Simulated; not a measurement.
# EuNi2As2: parallel and opposed starts, part 2 of 2

Does EuNi2As2 prefer parallel or opposed moments?

Plane-wave spin-polarised DFT; first run at PBE with U = 6 eV on Eu f; each input names its own settings.

So far, largest site moment (μB): step 2 (run 1 (ferro +++)) 6.89; step 3 (run 2 (antiferro q=(1/2,1/2,1/2) +−+−−+)) 6.89; step 4 (order 3, typed as antiferro q=(0,0,1/2) +−+−+−) 6.88; step 5 (start 4: antiferro q=(0,1/2,0) +−+−−+) 6.89.

**6. Order 5, typed as antiferro q=(0,0,1/2) +−+−−+**

Level of this step: PBE with U = 6 eV on Eu f; plane-wave spin-polarised DFT, collinear, PAW, self-consistent single point; PAW set soft_1.

This order needs a doubled cell of 10 atoms.

input.yaml

```yaml
crystal:
  lattice:
    - [-2.0437191904, 2.0437191904, 5.0633895075]
    - [2.0437191904, -2.0437191904, 5.0633895075]
    - [4.0874383808, 4.0874383808, -10.126779015]
  atoms:
    - { symbol: Eu, position: [0.0, 0.0, 0.0], spin: 7.0 }
    - { symbol: Eu, position: [0.0, 0.0, 0.5], spin: -7.0 }
    - { symbol: Ni, position: [0.75, 0.25, 0.25], spin: 1.0 }
    - { symbol: Ni, position: [0.75, 0.25, 0.75], spin: -1.0 }
    - { symbol: Ni, position: [0.25, 0.75, 0.25], spin: -1.0 }
    - { symbol: Ni, position: [0.25, 0.75, 0.75], spin: 1.0 }
    - { symbol: As, position: [0.63540339, 0.63540339, 0.0] }
    - { symbol: As, position: [0.63540339, 0.63540339, 0.5] }
    - { symbol: As, position: [0.36459661, 0.36459661, 0.0] }
    - { symbol: As, position: [0.36459661, 0.36459661, 0.5] }
magnetization:
  spin_polarized: true
kpoints:
  mp_grid: { grid: [10, 10, 5] }
hamiltonian:
  xc: pbe
  hubbard:
    sites: [{ species: Eu, l: f, u_eff: 6.0 }]
    projectors: ortho-atomic
  pseudopotentials: { kind: paw, paw: { folder: soft_1 } }
scf:
  occupations: { method: fermi_dirac, width: 0.05 }
  lower_state_search: "off"
checkpoint:
  write: ground.run
  compress: false
  write_wavefunctions: false
  write_every: 100000
```

Launch:

```sh
dft run input.yaml --threads 4 --pin off --max-ram 8192MiB --backend cpu --events-out ev --progress --plain --runs-dir out
```

Numbers of over 12 decimals in the logs are rounded to 6 here.

Output:

```text
[...]
Crystal: 10 atoms, lattice volume = 169.190 Å³
Basis set: ecut = 420 eV, 3355 PW (Γ), FFT grids on a1+a2+a3, a2, −a1+a2
Bands: 111, of which v1, the nominal top of the filled ones, is band 83 counted from 1 (82 counted from 0)
Symmetry: 4 space group operations
[...]
k-points: 156 of 500
[...]
Starting moments: Σ|m| = 18 μB on 6 of 10 sites
[...]
Free energy (F): -60323.647114 eV
[...]
Internal energy: -60323.605642 eV  (E = F + TS)
E sigma→0 (E₀):  -60323.626378 eV
Entropy (-TS):   -0.041472 eV (-4.147 meV/atom)
Fermi energy:    14.615894 eV
[...]
Occupation matrices written to <dir>
[key lines of the parts left out:]
SCF converged after 18 iterations
Magnetization: 0.0000 μB (83.0000 up, 83.0000 down)
```

Wall time 2.1 min (4 threads of Arm Neoverse V1, shared host); peak memory 4 GiB.

The run ends antiferromagnetic, with moments up to 6.88 μB; some typed moments fell under 0.15 μB.

**7. Start 6: antiferro q=(0,1/2,0) +−+−+−**

This order needs a doubled cell of 10 atoms.

input.yaml, the sections that differ from step 6:

```yaml
crystal:
  lattice:
    - [-2.0437191904, 2.0437191904, 5.0633895075]
    - [4.0874383808, -4.0874383808, 10.126779015]
    - [2.0437191904, 2.0437191904, -5.0633895075]
  atoms:
    - { symbol: Eu, position: [0.0, 0.0, 0.0], spin: 7.0 }
    - { symbol: Eu, position: [0.0, 0.5, 0.0], spin: -7.0 }
    - { symbol: Ni, position: [0.75, 0.125, 0.5], spin: 1.0 }
    - { symbol: Ni, position: [0.75, 0.625, 0.5], spin: -1.0 }
    - { symbol: Ni, position: [0.25, 0.375, 0.5], spin: 1.0 }
    - { symbol: Ni, position: [0.25, 0.875, 0.5], spin: -1.0 }
    - { symbol: As, position: [0.63540339, 0.317701695, 0.0] }
    - { symbol: As, position: [0.63540339, 0.817701695, 0.0] }
    - { symbol: As, position: [0.36459661, 0.182298305, 0.0] }
    - { symbol: As, position: [0.36459661, 0.682298305, 0.0] }
kpoints:
  mp_grid: { grid: [10, 5, 10] }
# magnetization, hamiltonian, scf, checkpoint: as in step 6
```

Output:

```text
[...]
Crystal: 10 atoms, lattice volume = 169.190 Å³
Basis set: ecut = 420 eV, 3343 PW (Γ), FFT grids on a1+a3, a2+2a3, a3
Bands: 111, of which v1, the nominal top of the filled ones, is band 83 counted from 1 (82 counted from 0)
Symmetry: 2 space group operations
[...]
k-points: 141 of 500 (time reversal used)
[...]
Free energy (F): -60323.645613 eV
[...]
Internal energy: -60323.604071 eV  (E = F + TS)
E sigma→0 (E₀):  -60323.624842 eV
Entropy (-TS):   -0.041542 eV (-4.154 meV/atom)
Fermi energy:    14.613028 eV
[...]
Occupation matrices written to <dir>
[key lines of the parts left out:]
SCF converged after 19 iterations
Magnetization: 0.0000 μB (83.0000 up, 83.0000 down)
```

Run time: 3.5 min. Hardware: 4 threads; peak memory 3.6 GiB.

The run ends antiferromagnetic, with moments up to 6.89 μB; some typed moments fell under 0.15 μB, 0.185 meV an atom above the first run in free energy.

**8. Ranking**

Lowest of the starts tried; no proof of the ground state; magnetic atoms are those with over 0.25 μB in the lowest state with moments; «order kept» is no where a typed moment turned over or fell under 0.15 μB. Ranking, by row:

```
                     typed order        final state  order kept  energy over the lowest (meV an atom)  energy (meV a magnetic atom)  largest moment (μB)  net moment (μB a cell)  atoms
antiferro q=(1/2,1/2,1/2) +-+--+  antiferromagnetic          no                                     0                             0                 6.89                       0     10
                       ferro +++      ferromagnetic          no                                 0.482                         2.411                6.889                   7.034      5
    antiferro q=(0,0,1/2) +-+--+  antiferromagnetic          no                                 0.517                         2.587                6.884                       0     10
    antiferro q=(0,0,1/2) +-+-+-  antiferromagnetic          no                                 0.517                         2.587                6.884                       0     10
    antiferro q=(0,1/2,0) +-+-+-  antiferromagnetic          no                                 0.668                         3.338                6.887                       0     10
    antiferro q=(0,1/2,0) +-+--+  antiferromagnetic          no                                 0.668                         3.338                6.887                       0     10
```

**9. Results**

- lowest state found: antiferromagnetic (typed antiferro q=(1/2,1/2,1/2) +−+−−+)
- largest site moment in that state: 6.89 μB
- net moment a cell in that state: 0 μB
- next state: ferromagnetic, 2.41 meV a magnetic atom higher

In words: Of the runs that finished, the antiferromagnetic state from the start «antiferro q=(1/2,1/2,1/2) +−+−−+» lies lowest, with moments up to 6.89 μB, 2.4 meV a magnetic atom below the next, a ferromagnetic state. These are free energies at a smearing of 0.05 eV; extrapolated to zero width the step to the next state is 1.92 meV a magnetic atom.

To bear in mind: Only free energies at a smearing of 0.05 eV are compared; with states at the Fermi level the differences shift at zero width. Only 4 distinct end states were reached, which is no proof of the ground state: further patterns and wavevectors are not in the ranking. Computed site moments are spin alone, inside a sphere; measured ones hold the orbital part as well. The cell is a computed entry of a database, at its computed volume; whether it is the phase that this substance takes at low temperature was not checked, so the results belong to this structure alone. The program's own search for lower states was off in the run that this rests on. The 4f shell is half filled, so it carries no orbital moment to first order.

Computed beside measured:

```
        quantity  measured  PBE with U = 6 eV on Eu f
moment (Eu) (μB)      6.75              6.89 (+2.1 %)
```

Measured values from arxiv:1811.07343 (2018).

Verdict: The moment is off by +2.1 %. No cell relaxation is part of this session.

[Logs and program files are shortened in this print: banners, set-up blocks, solver, clock and traceback lines can be left out without a mark of their own.]

[Logs are printed without paths, hosts, clocks, repeated set-up lines and the standing remarks that a program may print on its own settings, such as how far it seeks lower states.]

[Hosts, paths, dates, database ids (printed as entryN), source tags and the programs' standing remarks are cut or masked in the printed files.]

[Where a cell is said to come from a database of computed structures, the database is the Materials Project.]
